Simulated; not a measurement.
## RaF2: what the settings do to the optical spectrum

Aim: to see which settings the spectrum of RaF2 depends on, and what each costs. The cell comes from an older database entry, whose edges can differ from later determinations, mostly by under a per cent.

Calculated with an electronic-structure code; DFT, PBE, plane-wave PAW, default files, scalar-relativistic, independent-particle optical response without local fields.

The database entry behind the starting cell is an old determination (1936), so it need not match the best structure at ambient conditions.

## 1. The structure

Symmetry: Fm-3m, No. 225, cubic system. The conventional cell has a = 6.368 Å, b = 6.368 Å, c = 6.368 Å, α = 90.00°, β = 90.00°, γ = 90.00°. Nearest to Ra lie 8 F at 2.76 Å. Nearest to F lie 4 Ra at 2.76 Å. Farther neighbours and most contacts between anions are not listed.

## 2. Spectrum

The spectrum is a sum over vertical transitions between filled and empty bands at the fixed density, so many empty bands are needed.

The input, input.yaml:

```yaml
crystal:
  lattice:
    - [0.0, 3.184, 3.184]
    - [3.184, 0.0, 3.184]
    - [3.184, 3.184, 0.0]
  atoms:
    - { symbol: Ra, position: [0.0, 0.0, 0.0] }
    - { symbol: F, position: [0.75, 0.75, 0.75] }
    - { symbol: F, position: [0.25, 0.25, 0.25] }
kpoints:
  mp_grid: { grid: [6, 6, 6] }
scf:
  occupations: { method: fixed }
hamiltonian:
  xc: pbe
  pseudopotentials: { kind: paw }
output:
  optics:
    e_range: [0, 40]
    de: 0.05
    sigma: 0.15
    nscf_kmesh: { grid: [8, 8, 8] }
    bands: auto
```

On the command line:

```
> dft run input.yaml --threads 2 --pin off --max-ram 5120MiB --backend cpu --events-out ev --progress --plain --runs-dir out
```

Numbers of over 12 decimals in the logs are rounded to 6 here.

Log:

```text
[...]
Crystal: 3 atoms, lattice volume = 64.558 Å³
Basis set: ecut = 540 eV, 1837 PW (Γ)
Bands: 21, of which v1, the nominal top of the filled ones, is band 17 counted from 1 (16 counted from 0)
[...]
Space group: Fm-3m (ITA 225), of the structure as read, at distance tolerance 4.0e-5 Å
k-points: 16 of 216
[...]
preconditioner: auto → none  [insulator: Δε(μ)=2.566 eV  Ē_g=12.958 eV  n_scr=14 (ndim 8)  ℏωp=21.7 eV  f_vac=0.027  ε∞_Penn≈3.8]
[...]
SCF 1 converged in 11 iterations: F = -16980.713627 eV  dr2 = 1.85e-13
[...]
SCF converged after 11 iterations
Free energy (F): -16980.713627 eV
[...]
Fermi energy:    4.758310 eV
[...]
(head of the table of spectra)
# eps_inf(xx yy zz) = 2.601645 2.601645 2.601645
# eps_inf_bands = all
# eps_inf_summed_bands(xx yy zz) = 2.579847 2.579847 2.579847
# eps_inf_completed(xx yy zz) = 2.601645 2.601645 2.601645
# k_sum = mesh_cells
# eps2_relative_error = 0.0006
# eps_inf_relative_error = 0.0038
# f_sum_n_eff(xx yy zz) = 31.689499 31.689499 31.689499 of n_electrons = 34.000000
# f_sum_n_eff_momentum_only(xx yy zz) = 15.367291 15.367291 15.367291
# n_bands = 77
# n_bands_set_by = photon_energy
# valid_up_to_ev = 48.534437
# evaluated_top_ev = 112.100000
# all_electron_strengths = true
# band_completion = completed
# lanczos_steps = 6
# wanted_up_to_ev = 35.032416
# change_inside_cells = 0.0001 (estimated)
```

Wall time 36 s (2 threads of Arm Neoverse V2, shared host); peak memory 0.89 GiB.

This step gave:

* electronic dielectric constant ε∞, mean over x, y and z (by symmetry where fewer were run): 2.602
* absorption onset, first axis (α over 10⁴ cm⁻¹, or the direct gap if that lies higher): 6.234 eV
* main peak of Im epsilon, first axis: 16.46 eV
* centre of weight of the strongest loss peak in the window: 21.35 eV
* least direct gap on the mesh: 6.234 eV
* bands summed: 77
* spectra valid up to: 48.53 eV
* program's estimate of the k-sum error in Im epsilon: 0.06 %
* electrons in the f-sum: 31.69

Table of Im ε, any direction by photon energy; read off at these points:

photon energy (eV), Im ε, any direction and a bar:
```
      5.0       0.00 
      6.0       0.00 
      7.0       0.47 ####
      8.0       1.02 ########
      9.0       1.20 #########
     10.0       4.00 ##############################
     11.0       2.70 ####################
     12.0       0.69 #####
     13.0       2.54 ###################
     13.3       3.36 #########################
     14.0       2.91 ######################
     14.3       3.55 ###########################
     15.0       1.28 ##########
     16.0       3.15 ########################
     16.5       3.99 ##############################
     17.0       2.81 #####################
     17.2       3.18 ########################
     18.0       0.64 #####
     19.0       2.68 ####################
     20.0       1.51 ###########
     21.0       0.65 #####
     22.0       0.67 #####
     23.0       0.81 ######
     24.0       0.72 #####
     25.0       0.56 ####
     26.0       0.31 ##
     27.0       0.20 ##
     28.0       0.26 ##
     29.0       0.33 ###
     30.0       0.31 ##
     31.0       0.31 ##
     32.0       0.30 ##
     33.0       0.30 ##
     34.0       0.26 ##
     35.0       0.19 #
     36.0       0.21 ##
     37.0       0.13 #
     38.0       0.12 #
     39.0       0.11 #
     40.0       0.11 #
```

The most distinct maxima of the Im ε, any direction lie at 10.0, 14.3, 16.5, 17.2 and 19.0 eV, the highest at 10 eV. 

## 3. Line width, 0.5 eV

Only the lines' width or shape changes, not the transitions.

Changes to input.yaml since step 2:

```diff
@@ -20,3 +20,3 @@
     de: 0.05
-    sigma: 0.15
+    sigma: 0.5
     nscf_kmesh: { grid: [8, 8, 8] }
```

Log:

```text
[...]
Crystal: 3 atoms, lattice volume = 64.558 Å³
Basis set: ecut = 540 eV, 1837 PW (Γ)
Bands: 21, of which v1, the nominal top of the filled ones, is band 17 counted from 1 (16 counted from 0)
[...]
k-points: 16 of 216
[...]
SCF 1 converged in 11 iterations: F = -16980.713627 eV  dr2 = 1.85e-13
[...]
SCF converged after 11 iterations
Free energy (F): -16980.713627 eV
[...]
Fermi energy:    4.758310 eV
[...]
(head of the table of spectra)
# eps_inf(xx yy zz) = 2.602715 2.602715 2.602715
# eps_inf_bands = all
# eps_inf_summed_bands(xx yy zz) = 2.582080 2.582080 2.582080
# eps_inf_completed(xx yy zz) = 2.602715 2.602715 2.602715
# k_sum = mesh_cells
# eps2_relative_error = 0.0008
# eps_inf_relative_error = 0.0038
# f_sum_n_eff(xx yy zz) = 31.898644 31.898644 31.898644 of n_electrons = 34.000000
# f_sum_n_eff_momentum_only(xx yy zz) = 15.445248 15.445248 15.445248
# n_bands = 79
# n_bands_set_by = photon_energy
# valid_up_to_ev = 49.836188
# evaluated_top_ev = 114.900000
# all_electron_strengths = true
# band_completion = completed
# lanczos_steps = 6
# wanted_up_to_ev = 35.032416
# change_inside_cells = 0.0001 (estimated)
```

It took 23 s on 2 threads; peak memory 0.78 GiB; 45 s of CPU time.

Numbers from this step:

| Property | Result |
| --- | --- |
| electronic dielectric constant ε∞, mean over x, y and z (by symmetry where fewer were run) | 2.603 |
| main peak of Im epsilon, first axis | 16.43 eV |
| centre of weight of the strongest loss peak in the window | 25.30 eV |
| bands summed | 79 |
| spectra valid up to | 49.84 eV |
| program's estimate of the k-sum error in Im epsilon | 0.08 % |
| electrons in the f-sum | 31.90 |

The Im ε has structure finer than the step of the table below, so its rows give means over 1 eV, whole bins alone (the curve runs from 0 to 40 eV). Peaks (eV: height): base run 10.0: 4.00, 14.3: 3.55, 16.5: 3.99, 17.2: 3.18, 19.0: 2.68, 22.5: 1.18; line width, 0.5 eV 10.1: 3.23, 13.9: 3.12, 16.4: 3.43, 19.0: 2.30, 22.6: 0.981.

The runs together. Table of Im ε by photon energy; means over each step:

| photon energy (eV) | base run | line width, 0.5 eV |
| --- | --- | --- |
| 4 | 0 | 0 |
| 5 | 0 | 4.5e-4 |
| 6 | 0.0564 | 0.0859 |
| 7 | 0.472 | 0.474 |
| 8 | 0.920 | 0.876 |
| 9 | 1.16 | 1.34 |
| 10 | 3.16 | 2.97 |
| 11 | 2.70 | 2.56 |
| 12 | 1.20 | 1.44 |
| 13 | 2.62 | 2.53 |
| 14 | 3.18 | 3.04 |
| 15 | 1.50 | 1.78 |
| 16 | 2.93 | 2.74 |
| 17 | 2.94 | 2.80 |
| 18 | 1.04 | 1.38 |
| 19 | 2.34 | 2.12 |
| 20 | 1.42 | 1.43 |
| 21 | 0.643 | 0.680 |
| 22 | 0.699 | 0.712 |
| 23 | 0.889 | 0.882 |
| 24 | 0.746 | 0.737 |
| 25 | 0.574 | 0.568 |
| 26 | 0.329 | 0.340 |
| 27 | 0.217 | 0.223 |
| 28 | 0.234 | 0.236 |
| 29 | 0.320 | 0.316 |
| 30 | 0.300 | 0.302 |
| 31 | 0.283 | 0.284 |
| 32 | 0.286 | 0.291 |
| 33 | 0.301 | 0.295 |
| 34 | 0.268 | 0.266 |
| 35 | 0.219 | 0.222 |
| 36 | 0.208 | 0.200 |
| 37 | 0.149 | 0.154 |
| 38 | 0.131 | 0.132 |
| 39 | 0.110 | 0.111 |

ε∞ stays at 2.60, the least direct gap stays at 6.23 eV, the onset stays at 6.23 eV and the main peak goes from 16.5 to 16.4 eV, in 65 % of the base run's time.

## 4. Functional RPBE

Another local or semilocal functional on the same cell shows how much of the result is the choice of functional.

This step: DFT, RPBE, plane-wave PAW, default files, scalar-relativistic, independent-particle optical response without local fields.

Changes to input.yaml since step 3:

```diff
@@ -14,3 +14,3 @@
 hamiltonian:
-  xc: pbe
+  xc: rpbe
   pseudopotentials: { kind: paw }
@@ -20,3 +20,3 @@
     de: 0.05
-    sigma: 0.5
+    sigma: 0.15
     nscf_kmesh: { grid: [8, 8, 8] }
```

Log:

```text
[...]
Crystal: 3 atoms, lattice volume = 64.558 Å³
Basis set: ecut = 540 eV, 1837 PW (Γ)
Bands: 21, of which v1, the nominal top of the filled ones, is band 17 counted from 1 (16 counted from 0)
[...]
k-points: 16 of 216
[...]
SCF 1 converged in 11 iterations: F = -17002.440204 eV  dr2 = 2.75e-13
[...]
SCF converged after 11 iterations
Free energy (F): -17002.440204 eV
[...]
Fermi energy:    4.940381 eV
[...]
(head of the table of spectra)
# eps_inf(xx yy zz) = 2.555907 2.555907 2.555907
# eps_inf_bands = all
# eps_inf_summed_bands(xx yy zz) = 2.534265 2.534265 2.534265
# eps_inf_completed(xx yy zz) = 2.555907 2.555907 2.555907
# k_sum = mesh_cells
# eps2_relative_error = 0.0006
# eps_inf_relative_error = 0.0038
# f_sum_n_eff(xx yy zz) = 31.724854 31.724854 31.724854 of n_electrons = 34.000000
# f_sum_n_eff_momentum_only(xx yy zz) = 15.358794 15.358794 15.358794
# n_bands = 77
# n_bands_set_by = photon_energy
# valid_up_to_ev = 48.759375
# evaluated_top_ev = 112.300000
# all_electron_strengths = true
# band_completion = completed
# lanczos_steps = 6
# wanted_up_to_ev = 35.032416
# change_inside_cells = 0.0001 (estimated)
```

It took 36 s on 2 threads; peak memory 0.9 GiB; 70 s of CPU time.

Numbers from this step:

```
electronic dielectric constant ε∞, mean over x, y and z (by symmetry where fewer were run) : 2.556
absorption onset, first axis (α over 10⁴ cm⁻¹, or the direct gap if that lies higher)      : 6.506 eV
main peak of Im epsilon, first axis                                                        : 16.65 eV
centre of weight of the strongest loss peak in the window                                  : 21.49 eV
least direct gap on the mesh                                                               : 6.506 eV
bands summed                                                                               : 77
spectra valid up to                                                                        : 48.76 eV
program's estimate of the k-sum error in Im epsilon                                        : 0.06 %
electrons in the f-sum                                                                     : 31.72
```

The Im ε has structure finer than the step of the table below, so its rows give means over 2 eV, whole bins alone (the curve runs from 0 to 40 eV). Peaks (eV: height): base run 10.0: 4.00, 14.3: 3.55, 16.5: 3.99, 17.2: 3.18, 19.0: 2.68, 22.5: 1.18; functional RPBE 10.1: 3.99, 13.4: 3.36, 14.6: 3.17, 16.7: 4.06, 17.4: 3.22, 19.0: 2.83, 22.7: 1.21.

The runs together. The Im ε by photon energy; means over each step:

| photon energy (eV) | base run | functional RPBE |
| --- | --- | --- |
| 4 | 0 | 0 |
| 6 | 0.125 | 0.0636 |
| 8 | 0.837 | 0.724 |
| 10 | 2.67 | 2.55 |
| 12 | 1.73 | 1.77 |
| 14 | 2.90 | 2.80 |
| 16 | 2.47 | 2.35 |
| 18 | 1.83 | 1.90 |
| 20 | 1.45 | 1.58 |
| 22 | 0.726 | 0.712 |
| 24 | 0.726 | 0.745 |
| 26 | 0.352 | 0.381 |
| 28 | 0.237 | 0.228 |
| 30 | 0.306 | 0.311 |
| 32 | 0.297 | 0.299 |
| 34 | 0.264 | 0.276 |
| 36 | 0.189 | 0.197 |
| 38 | 0.132 | 0.133 |

ε∞ goes from 2.60 to 2.56, the least direct gap goes from 6.23 to 6.51 eV, the onset goes from 6.23 to 6.51 eV and the main peak goes from 16.5 to 16.7 eV, at about the same cost.

## 5. Functional PBEsol

The cell stays as it is, so only the potential changes with the functional.

This step: DFT, PBEsol, plane-wave PAW, default files, scalar-relativistic, independent-particle optical response without local fields.

Changes to input.yaml since step 4:

```diff
@@ -14,3 +14,3 @@
 hamiltonian:
-  xc: rpbe
+  xc: pbesol
   pseudopotentials: { kind: paw }
```

Log:

```text
[...]
Crystal: 3 atoms, lattice volume = 64.558 Å³
Basis set: ecut = 540 eV, 1837 PW (Γ)
Bands: 21, of which v1, the nominal top of the filled ones, is band 17 counted from 1 (16 counted from 0)
[...]
k-points: 16 of 216
[...]
SCF 1 converged in 11 iterations: F = -16792.041653 eV  dr2 = 2.22e-13
[...]
SCF converged after 11 iterations
Free energy (F): -16792.041653 eV
[...]
Fermi energy:    4.637977 eV
[...]
(head of the table of spectra)
# eps_inf(xx yy zz) = 2.636077 2.636077 2.636077
# eps_inf_bands = all
# eps_inf_summed_bands(xx yy zz) = 2.614262 2.614262 2.614262
# eps_inf_completed(xx yy zz) = 2.636077 2.636077 2.636077
# k_sum = mesh_cells
# eps2_relative_error = 0.0006
# eps_inf_relative_error = 0.0038
# f_sum_n_eff(xx yy zz) = 31.702018 31.702018 31.702018 of n_electrons = 34.000000
# f_sum_n_eff_momentum_only(xx yy zz) = 15.406583 15.406583 15.406583
# n_bands = 77
# n_bands_set_by = photon_energy
# valid_up_to_ev = 48.434909
# evaluated_top_ev = 111.950000
# all_electron_strengths = true
# band_completion = completed
# lanczos_steps = 6
# wanted_up_to_ev = 35.032416
# change_inside_cells = 0.0001 (estimated)
```

The job ended after 36 s (2 threads; peak memory 0.9 GiB).

Read-outs, printed or worked out from the files:

- electronic dielectric constant ε∞, mean over x, y and z (by symmetry where fewer were run): 2.636
- absorption onset, first axis (α over 10⁴ cm⁻¹, or the direct gap if that lies higher): 6.114 eV
- main peak of Im epsilon, first axis: 16.35 eV
- centre of weight of the strongest loss peak in the window: 21.26 eV
- least direct gap on the mesh: 6.114 eV
- spectra valid up to: 48.43 eV
- electrons in the f-sum: 31.70

The runs together. Im ε against photon energy; read off at these points:

| photon energy (eV) | base run | functional PBEsol |
| --- | --- | --- |
| 5.0 | 0 | 0 |
| 6.0 | 0.00136 | 0.0179 |
| 7.0 | 0.471 | 0.515 |
| 8.0 | 1.02 | 1.08 |
| 9.0 | 1.20 | 1.16 |
| 10.0 | 4.00 | 3.78 |
| 11.0 | 2.70 | 2.65 |
| 12.0 | 0.690 | 1.00 |
| 13.0 | 2.54 | 2.89 |
| 13.3 | 3.36 | 3.44 |
| 14.0 | 2.91 | 3.05 |
| 14.3 | 3.55 | 3.53 |
| 15.0 | 1.28 | 1.15 |
| 16.0 | 3.15 | 3.23 |
| 16.4 | 3.96 | 4.02 |
| 16.5 | 3.99 | 3.73 |
| 17.0 | 2.81 | 3.10 |
| 17.2 | 3.18 | 2.90 |
| 18.0 | 0.635 | 0.582 |
| 19.0 | 2.68 | 2.58 |
| 20.0 | 1.51 | 1.43 |
| 21.0 | 0.651 | 0.601 |
| 22.0 | 0.671 | 0.823 |
| 23.0 | 0.815 | 0.782 |
| 24.0 | 0.723 | 0.724 |
| 25.0 | 0.563 | 0.549 |
| 26.0 | 0.311 | 0.299 |
| 27.0 | 0.204 | 0.195 |
| 28.0 | 0.258 | 0.271 |
| 29.0 | 0.333 | 0.353 |
| 30.0 | 0.307 | 0.288 |
| 31.0 | 0.314 | 0.308 |
| 32.0 | 0.298 | 0.273 |
| 33.0 | 0.298 | 0.286 |
| 34.0 | 0.260 | 0.252 |
| 35.0 | 0.187 | 0.182 |
| 36.0 | 0.206 | 0.217 |
| 37.0 | 0.130 | 0.134 |
| 38.0 | 0.122 | 0.117 |
| 39.0 | 0.107 | 0.107 |
| 40.0 | 0.112 | - |

ε∞ goes from 2.60 to 2.64, the least direct gap goes from 6.23 to 6.11 eV, the onset goes from 6.23 to 6.11 eV and the main peak goes from 16.5 to 16.4 eV, at about the same cost.

(Continued in part 2 of 2.)

[Logs are printed without paths, hosts, clocks, repeated set-up lines and the standing remarks that a program may print on its own settings, such as how far it seeks lower states.]

[Hosts, paths, dates, database ids (printed as entryN), source tags and the programs' standing remarks are cut or masked in the printed files.]
